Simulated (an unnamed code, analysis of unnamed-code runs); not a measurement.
# H_C in SiC (F-43m), charge 0, part 2 of 2

One charge state (0) of a hydrogen on a lattice site in SiC (F-43m), run in a cell of 54 host atoms with 1 C taken out and 1 H put in.

unnamed code; plane-wave PAW DFT, PBE; relaxation and single points of a defect supercell.

So far: Starting point; Geometry, PBE.

### 2. Geometry, PBE (continued)

Level of this step: plane-wave PAW DFT, PBE; relaxation of all atoms of a defect supercell; PAW set soft_1 (unnamed code).

Step by step:

| step | energy less that of the first step (eV) | largest force component (eV/Å) |
| --- | --- | --- |
| 1 | 0.0000 | 1.8604 |
| 2 | -1.1864 | 1.0243 |
| 3 | -1.9641 | 1.6869 |
| 4 | -2.5415 | 1.6029 |
| 5 | -2.9042 | 1.5681 |
| 6 | -3.2770 | 0.5837 |
| 7 | -3.3501 | 0.5163 |
| 8 | -3.3787 | 0.5772 |
| 9 | -3.3814 | 0.6546 |
| 10 | -3.4748 | 0.2806 |
| 11 | -3.4964 | 0.1287 |
| 12 | -3.5265 | 0.1226 |
| 13 | -3.5528 | 0.1153 |
| 14 | -3.5578 | 0.2438 |
| 15 | -3.5673 | 0.1016 |
| 16 | -3.5687 | 0.0415 |
| 17 | -3.5690 | 0.0128 |
| 18 | -3.5691 | 0.0076 |

The atoms that moved most (Å, from the sites as typed, ahead of the random displacement, the mean shift of all atoms taken out):

| atom | dx | dy | dz | length |
| --- | --- | --- | --- | --- |
| H28 | -1.460 | -0.008 | -0.009 | 1.460 |
| Si27 | -0.207 | -0.168 | -0.168 | 0.315 |
| Si45 | -0.105 | 0.001 | 0.001 | 0.105 |
| Si29 | 0.072 | 0.020 | 0.002 | 0.075 |
| Si33 | 0.072 | 0.001 | 0.019 | 0.075 |
| C44 | 0.017 | -0.010 | 0.069 | 0.071 |
| C40 | 0.017 | 0.068 | -0.010 | 0.071 |
| C26 | 0.009 | -0.063 | 0.032 | 0.071 |

The largest force component ends at 0.0076 eV/Å, within the tolerance of 0.01 eV/Å. The energy fell by 3.57 eV, counted from the randomly displaced start.

Neighbours of H28 at the end:

| atom | distance (Å) |
| --- | --- |
| Si45 | 1.584 |
| Si27 | 1.780 |
| C22 | 2.356 |
| C26 | 2.357 |
| Si39 | 2.371 |
| Si43 | 2.371 |
| C40 | 2.376 |
| C44 | 2.377 |

### 3. Single point on the relaxed structure

Defect states can disperse in a cell of this size, so the energy is taken again at a 2×2×2 shifted mesh, on the relaxed structure. This run also reports how far each state near the gap is spread, and the spin density at the nuclei.

The sampling is now a 2×2×2 shifted mesh.

File q0_M1.point/input.yaml:

```yaml
crystal:
  checkpoint: "../q0_M1.relax_smeared.run"
  host: checkpoint
basis:
  ecutwfc: 420
  xc_grid: 2
hamiltonian:
  xc: pbe
  pseudopotentials: { kind: paw, paw: { folder: soft_1 } }
kpoints:
  mp_grid: { grid: [2, 2, 2], shift: [0.5, 0.5, 0.5] }
magnetization:
  spin_polarized: true
  initial_magnetization: 1
  spin_locking: { lock_magnetization: hard }
scf:
  occupations: { method: fermi_dirac, width: 0.01 }
  max_iter: 60
output:
  forces: true
  eigenvalues: true
  charged_corrections:
    epsilon: 7.06
    static_epsilon: 10.43
    defect_position: [0.416667, 0.416667, 0.416667]
  eigenstates: { localisation: true }
  populations: true
  efg: {}
  band_densities: [{ bands: [v1, v1] }, { bands: [c1, c1] }]
  write_density: true
  write_potential: true
  volumetric_format: npy
  elf: true
checkpoint:
  read: "../q0_M1.relax_smeared.run"
  write: "../q0_M1.point.run"
  compress: false
  write_wavefunctions: false
  write_every: 100000
```

Launch:

```bash
> dft run input.yaml --threads 4 --pin off --max-ram 7536MiB --backend cpu --events-out ev --progress --plain --runs-dir out
```

Numbers of over 12 decimals in the logs are rounded to 6 here.

What it wrote:

```text
[...]
crystal.checkpoint: the structure is that of <dir>, a `relax` run, at its step 18: its result, under pbe at a charge of 0 e; 54 atoms read, 0 with a starting moment; crystal.structure_sha256 for this input is
[...]
Crystal: 54 atoms, lattice volume = 566.950 Å³
Basis set: ecut = 420 eV, 11017 PW (Γ), exchange–correlation on 128×128×128 points (8 copies of the dense FFT grid, shifted against one another)
Bands: 161, of which v1, the nominal top of the filled ones, is band 107 counted from 1 (106 counted from 0)
Symmetry: 1 space group operations
[...]
k-points: 4 of 8 (time reversal used)
[...]
Starting moments: Σ|m| = 1 μB on 54 of 54 sites; this step starts from the density that it was given
[...]
iter 1 solved again at ethr=5.31e-4 eV; its pass at ethr=3.10e-3 eV (dr2=1.13e0 eV) is discarded
SCF iter   1: F=—  HF=-23713.521724 eV  |F-HF|=—  |Δ(HF+E_count)|=         —  Δρ=6.09e-3 (↑6.09e-3 ↓5.23e-3)  dr2=1.14e0  dr2_m=1.62e-2  M=1.000 μB ∫|m|=1.086 μB  β_m=0.30  ethr=5.31e-4  ⟨swp⟩=4.5  Hψ=8596  notcnv=0
[...]
spin=Collinear: Resta preconditioning applied to the charge; magnetization (m = ρ↑ − ρ↓) channel mixes plain (no charge-response kernel on spin).
SCF iter   2: F=—  HF=-23713.336221 eV  |F-HF|=—  |Δ(HF+E_count)|=   1.86e-1  Δρ=3.64e-3 (↑3.64e-3 ↓2.99e-3)  dr2=3.70e-1  dr2_m=7.81e-3  M=1.000 μB ∫|m|=1.077 μB  β_m=0.49  ethr=5.31e-4  ⟨swp⟩=2.5  Hψ=1525  notcnv=0
[...]
SCF iter   9: F=-23713.272035 eV  HF=-23713.272035 eV  |F-HF|=1.12e-9  |Δ(HF+E_count)|=   1.48e-8  Δρ=3.42e-7 (↑3.42e-7 ↓3.05e-7)  dr2=2.52e-9  dr2_m=1.73e-10  M=1.000 μB ∫|m|=1.053 μB  ethr=5.89e-12  ⟨swp⟩=8.0  Hψ=6738  notcnv=0
SCF 1 converged in 9 iterations: F = -23713.272035 eV  dr2 = 2.52e-9
[...]
SCF converged after 9 iterations
Stability checked in part: among states of this total moment the steps that led to this state did not find it unstable. No probe was made; neither looks for a lower state of another moment (fixed_total_moment; see scf.lower_state_search)
Magnetization: 1.0000 μB (107.0000 up, 106.0000 down)
Absolute magnetization: 1.0555 μB (∫|ρ↑−ρ↓|, with the PAW one-centre terms)
[...]
Per-site moments (μB) at R_I (Å): [(0.00125374, 0.782146), (0.00172649, 0.781539), (0.00372099, 0.773439), [... 51 left out ...]
Free energy (F): -23713.272035 eV
[...]
Internal energy: -23713.272005 eV  (E = F + TS)
E sigma→0 (E₀):  -23713.272020 eV
Entropy (-TS):   -0.000030 eV (-0.001 meV/atom)
Fermi energy:    10.957282 (↑ 11.074673, ↓ 10.381605) eV
[...]
--- Forces (eV/Å), atoms counted from 1 ---
  atom   1  Si     0.02093813    -0.01866365    -0.01853328
  atom   2  C      0.06459067     0.01978508     0.02040766
  [... 9 atoms left out ...]
  atom  12  C      0.15043278     0.06915012    -0.14721931
  [... 3 atoms left out ...]
  atom  16  C      0.14998151    -0.14667739     0.06902928
  [... 7 atoms left out ...]
  atom  24  C      0.06250628     0.09531138    -0.14088711
  [... 2 atoms left out ...]
  atom  27  Si     0.99212314     0.68148959     0.68135571
  atom  28  H      0.64278275    -0.10762803    -0.10389876
  atom  29  Si    -0.11843306    -0.51522574     0.62896887
  [... 2 atoms left out ...]
  atom  32  C      0.06119007    -0.14060788     0.09493968
  atom  33  Si    -0.11733967     0.62945867    -0.51480347
  [... 11 atoms left out ...]
  atom  45  Si     0.68487967     0.06827215     0.06857806
  atom  46  C     -0.27898121     0.07764820     0.07724914
  [... 8 atoms left out ...]
  max |Σ_I F_I| component: 3.76e-6 eV/Å
--- PAW observables at the nuclei: V_zz in 10²¹ V/m², potentials from the cell's mean, atoms counted from 1 ---
  [... 22 lines on atoms farther from the defect left out ...]
  atom  12  C  V_zz =    +0.269217   η = 0.7632   by run symmetry: allowed
            electrostatic potential = -418.160619 V   contact ρ = 867.912354 e/Å³   contact ρ_s (e/Å³): all electrons +0.037865, valence +0.038256
  [... 6 lines on atoms farther from the defect left out ...]
  atom  16  C  V_zz =    +0.269155   η = 0.7619   by run symmetry: allowed
[...]
atom  24  C  V_zz =    +0.819418   η = 0.1803   by run symmetry: allowed
[...]
atom  27  Si V_zz =    +5.943096   η = 0.3027   by run symmetry: allowed
[...]
atom  28  H  V_zz =    +1.403053   η = 0.0103   by run symmetry: allowed
[...]
atom  29  Si V_zz =    +3.398666   η = 0.2961   by run symmetry: allowed
[...]
atom  32  C  V_zz =    +0.819227   η = 0.1800   by run symmetry: allowed
[...]
atom  33  Si V_zz =    +3.396726   η = 0.2960   by run symmetry: allowed
[...]
atom  45  Si V_zz =    +4.543221   η = 0.2082   by run symmetry: allowed
[...]
atom  46  C  V_zz =    +0.849165   η = 0.3521   by run symmetry: allowed
[...]
--- Band table (eV; the first three rows and the last of 8) ---
[...]
[... further k-points left out ...]
--- Löwdin populations: 54 sites ---
  site symbol       q [e]    m [muB]
     0     Si      3.0082     0.0071
     1      C      4.9202     0.0049
  [... 9 atoms left out ...]
    11      C      4.8999     0.0048
  [... 3 atoms left out ...]
    15      C      4.8999     0.0048
  [... 7 atoms left out ...]
    23      C      4.8936     0.0028
  [... 2 atoms left out ...]
    26     Si      3.1414     0.2361
    27      H      1.1512    -0.0042
    28     Si      3.3004     0.0531
  [... 2 atoms left out ...]
    31      C      4.8936     0.0028
    32     Si      3.3005     0.0531
  [... 11 atoms left out ...]
    44     Si      3.1734     0.1220
    45      C      4.8943     0.0275
  [... 8 atoms left out ...]
  spilling = 0.009968 (of n_electrons = 213.000000)
--- Band densities, each state counted as filled ---
  window                                       electrons  max residual (eV)  cut levels
  bands: [v1, v1]                    1.000000 + 1.000000             4.7e-4           0
  bands: [c1, c1]                    1.000000 + 1.000000             4.3e-4           0
```

Elapsed: 71 s, on 4 threads of Arm Neoverse V1, shared host; peak memory 2.1 GiB.

Under PBE at a 2×2×2 shifted mesh the largest force component on this structure is 0.99 eV/Å, so it isn't at rest in these settings.

States next to the filling edge at the first k-point, on the run's own zero (eigenstates.tsv). The participation number counts the atoms that a state is spread over, of 54; bands count from 0.

| spin | band | energy (eV) | occupation | participation | largest share on | share |
| --- | --- | --- | --- | --- | --- | --- |
| down | 100 | 8.338 | 1.00 | 33.9 | C54 | 0.06 |
| down | 101 | 8.462 | 1.00 | 33.8 | C34 | 0.06 |
| down | 102 | 8.480 | 1.00 | 34.5 | C46 | 0.06 |
| down | 103 | 8.881 | 1.00 | 33.7 | C18 | 0.06 |
| down | 104 | 8.890 | 1.00 | 32.8 | C50 | 0.05 |
| down | 105 | 9.695 | 1.00 | 15.1 | H28 | 0.15 |
| down | 106 | 11.300 | 0.00 | 19.8 | Si27 | 0.17 |
| down | 107 | 11.679 | 0.00 | 45.2 | Si29 | 0.05 |
| down | 108 | 11.685 | 0.00 | 48.5 | Si45 | 0.04 |
| down | 109 | 11.855 | 0.00 | 39.1 | Si27 | 0.07 |
| down | 110 | 12.138 | 0.00 | 16.8 | Si29 | 0.15 |
| up | 101 | 8.454 | 1.00 | 33.8 | C34 | 0.06 |
| up | 102 | 8.469 | 1.00 | 34.5 | C46 | 0.06 |
| up | 103 | 8.868 | 1.00 | 33.7 | C18 | 0.06 |
| up | 104 | 8.882 | 1.00 | 32.7 | C50 | 0.05 |
| up | 105 | 9.621 | 1.00 | 15.7 | H28 | 0.15 |
| up | 106 | 11.002 | 1.00 | 16.5 | Si27 | 0.20 |
| up | 107 | 11.611 | 0.00 | 47.2 | Si45 | 0.05 |
| up | 108 | 11.618 | 0.00 | 44.0 | Si33 | 0.05 |
| up | 109 | 11.739 | 0.00 | 42.0 | Si27 | 0.06 |
| up | 110 | 12.036 | 0.00 | 16.0 | Si29 | 0.15 |
| up | 111 | 12.357 | 0.00 | 36.6 | Si27 | 0.09 |

Valence electrons by atom (Löwdin), nearest atoms first, with the excess over far atoms of the same element, which can also hold differences between inequivalent host sites (the log counts sites from 0):

| atom | distance from the centre (Å) | electrons | excess |
| --- | --- | --- | --- |
| H28 | 1.47 | 1.151 | - |
| Si29 | 1.94 | 3.300 | 0.295 |
| Si33 | 1.95 | 3.301 | 0.295 |
| Si45 | 1.97 | 3.173 | 0.167 |
| Si27 | 2.21 | 3.141 | 0.135 |
| C46 | 3.06 | 4.894 | -0.028 |
| C24 | 3.06 | 4.894 | -0.029 |
| C32 | 3.08 | 4.894 | -0.029 |

The atoms' spheres hold 0.21 of the 1 μB, none over 0.04 μB.

Isotropic hyperfine couplings from the contact spin densities (Fermi contact term with core polarisation, no dipolar part), the largest:

| atom | isotope | distance from the centre (Å) | contact spin density (e/Å³) | A (MHz) |
| --- | --- | --- | --- | --- |
| Si45 | 29Si | 1.97 | 0.847 | -111.5 |
| Si27 | 29Si | 2.21 | 0.589 | -77.6 |
| Si29 | 29Si | 1.94 | 0.402 | -52.9 |
| Si33 | 29Si | 1.95 | 0.402 | -52.9 |
| C46 | 13C | 3.06 | 0.282 | 47.0 |
| Si9 | 29Si | 4.76 | 0.279 | -36.8 |
| C30 | 13C | 3.11 | 0.206 | 34.3 |
| C34 | 13C | 3.12 | 0.206 | 34.2 |
| Si25 | 29Si | 4.75 | 0.220 | -29.0 |
| Si21 | 29Si | 4.75 | 0.220 | -29.0 |

Spin density in the ac plane at fractional y = 0.417, through the centre, with atoms of C within 0.45 Å of it.

Ten even steps from '_' (-0.70 × 1e-2 e/Å³) to '@' (3.99 × 1e-2 e/Å³), each cell a mean:
```
............::::::----::......::::..........::::::::
..................::::::......................::::..
....................................................
..................::::..............................
....::::........::------::..........................
......::........::------::..........................
..................::::::............................
..............::....................................
::..........::::::::::..........................::::
::::........::::------::..........................::
::::........::::::------::::........................
..::::......::::::::::::::::::......................
..::::....::::::::....::------::..::::::--::::::::::
----::..__::====--::....--==++--..::----++--::::----
====..____::++##**==....--++%%##--..::======::----==
--::..____..==%%@@##--..::++@@@@++::..::--::::::--==
--::........::++@@@@++::..--**%%**--....::::....::--
::......::::..::++##++--....--++++--..............::
::......::::::..::----::......::::::................
..........::::......................................
..................______............::::............
..................................::----............
................::--==::::::::......::::..::::......
............::::::--==::....::::..........::::::::..
```
Columns run along a (9.3 Å), rows up along c (9.3 Å). Atoms in or near the plane, at fractional coordinates: C at (0.08, 0.08), C at (0.08, 0.42), C at (0.08, 0.75), C at (0.41, 0.08), C at (0.42, 0.75), C at (0.75, 0.08), C at (0.75, 0.42), C at (0.75, 0.75).

Electrostatic potential energy in the ac plane at fractional y = 0.417, through the centre, with atoms of C within 0.45 Å of it. With pseudopotentials it is smooth inside the atoms' cores, unlike the true potential.

Ten even steps from '0' (-44 eV) to '9' (13 eV), each cell a mean:
```
46899864358999853368999853
46899986557999985458999975
77899999888999998778999998
87899999877899999878999999
62379999842489999732699999
60027988840048989720169989
74015876772027877751048767
67657854467668754577568744
47899874358999853368999743
56899986557999985468999975
78899999888999998778999998
77899999999999999878999999
52379999999999999733699999
50028999999999999710179999
74016888999999888851058877
67657877899999865786578754
47899865689999864468999853
56899976578999986568999975
77899998778999998778999998
87899999878999999878999999
52379999853589999843699999
60027988840058989830068988
74016876762027867861037777
67657854577557754577558744
```
Columns run along a (9.3 Å; values clipped at the 3rd and 97th percentile), rows up along c (9.3 Å). Atoms in or near the plane, at fractional coordinates: C at (0.08, 0.08), C at (0.08, 0.42), C at (0.08, 0.75), C at (0.41, 0.08), C at (0.42, 0.75), C at (0.75, 0.08), C at (0.75, 0.42), C at (0.75, 0.75).

Valence density in the ac plane at fractional y = 0.417, through the centre, with atoms of C within 0.45 Å of it. It is the smooth field of the valence electrons, not physical close to the nuclei.

Ten even steps from '0' (0.1 e/Å³) to '9' (1.7 e/Å³), each cell a mean:
```
12222221112222211122222211
11100011111100011111100111
32100001232100001332000012
45310001355210001454200002
69841001379731001489520002
69984211379973111489952112
48997321259995311369984212
24665321135664321235654311
12222221112222211122222211
11100011111100011111000111
32100000111000001332000012
55310000000000001454200002
69841000000000001588520002
69984100000000001489852112
48996310000000011369973212
24565321000000011235653211
12222221100000111122222211
11100111110000011111000111
32100001221000001232000012
55310001354200001354200002
69841001378621001478620002
69984111379963111489962112
48997321369995311369985212
24665321235765321235665311
```
Columns run along a (9.3 Å), rows up along c (9.3 Å). Atoms in or near the plane, at fractional coordinates: C at (0.08, 0.08), C at (0.08, 0.42), C at (0.08, 0.75), C at (0.41, 0.08), C at (0.42, 0.75), C at (0.75, 0.08), C at (0.75, 0.42), C at (0.75, 0.75).

From the caveats of place-levels on the PBE run of this state at a 2×2×2 shifted mesh, each cut to its opening words:

- charge 0 (1 μB): a band-filling correction moves a carrier to the host's band edge, which changes its energy by -0.093 eV
- charge 0 (1 μB): its moments are held at its close (magnetization.spin_locking), by a field of 0.045 eV a Bohr magneton, and its energy and levels are of the state that this [...]

### 4. What came out

| Quantity | Value |
| --- | --- |
| charge | 0 |
| total moment | 1.00 μB, locked in the input |
| energy gained in the first finished relaxation of this state as set up | 3.57 eV, from the randomly displaced start |
| largest displacement from the ideal sites | 1.46 Å |
| neighbours of H28 | Si 1.58, Si 1.78, C 2.36, C 2.36, Si 2.37, Si 2.37, C 2.38, C 2.38 Å |
| move of H28 off its site | 1.46 Å |
| states at the filling edge | highest filled above lowest empty |

What this shows: At charge 0 the cell relaxes by 3.57 eV from its start (a figure that depends in part on that start) in its first finished relaxation; after the last one (PBE) atoms stand up to 1.46 Å from the ideal sites. place-levels (PBE) holds charge 0 at 1 μB, and puts (+1/0) at 1.52 eV (with band filling) above the valence top, with a gap of 1.37 eV. The energy fell by 3.569 eV from the randomly displaced start; against the sites as typed, H28 ends farthest off, by 1.46 Å, once the mean shift is taken out. H28 ends 1.47 Å from where it was put, so the defect's name tells the start alone. Under PBE at a 2×2×2 shifted mesh, the highest filled level lies above the lowest empty one, over k-points or spin channels, under a smearing of 0.01 eV. Under PBE at a 2×2×2 shifted mesh, the place-levels run that reads this state adds a band-filling term of -0.09 eV, which it does where it finds carriers beyond a band edge of the host. Under PBE the spin or a carrier reads as spread out; as far as it is, those hyperfine couplings shrink as the cell grows and aren't those of a centre alone. Limits: PBE makes the gap too small and tends to spread out bound carriers; force components of up to 0.99 eV/Å remain in a run at the final settings.

[Logs are printed without paths, hosts, clocks, repeated set-up lines and the standing remarks that a program may print on its own settings, such as how far it seeks lower states.]

[Hosts, paths, dates, database ids (printed as entryN), source tags and the programs' standing remarks are cut or masked in the printed files.]

[A defect's name tells the site on which it was built; relaxed atoms can leave that site.]

[For some hosts the program warned that the k-mesh of the response run may be too coarse for force constants and the static dielectric constant; such warnings are not shown here.]
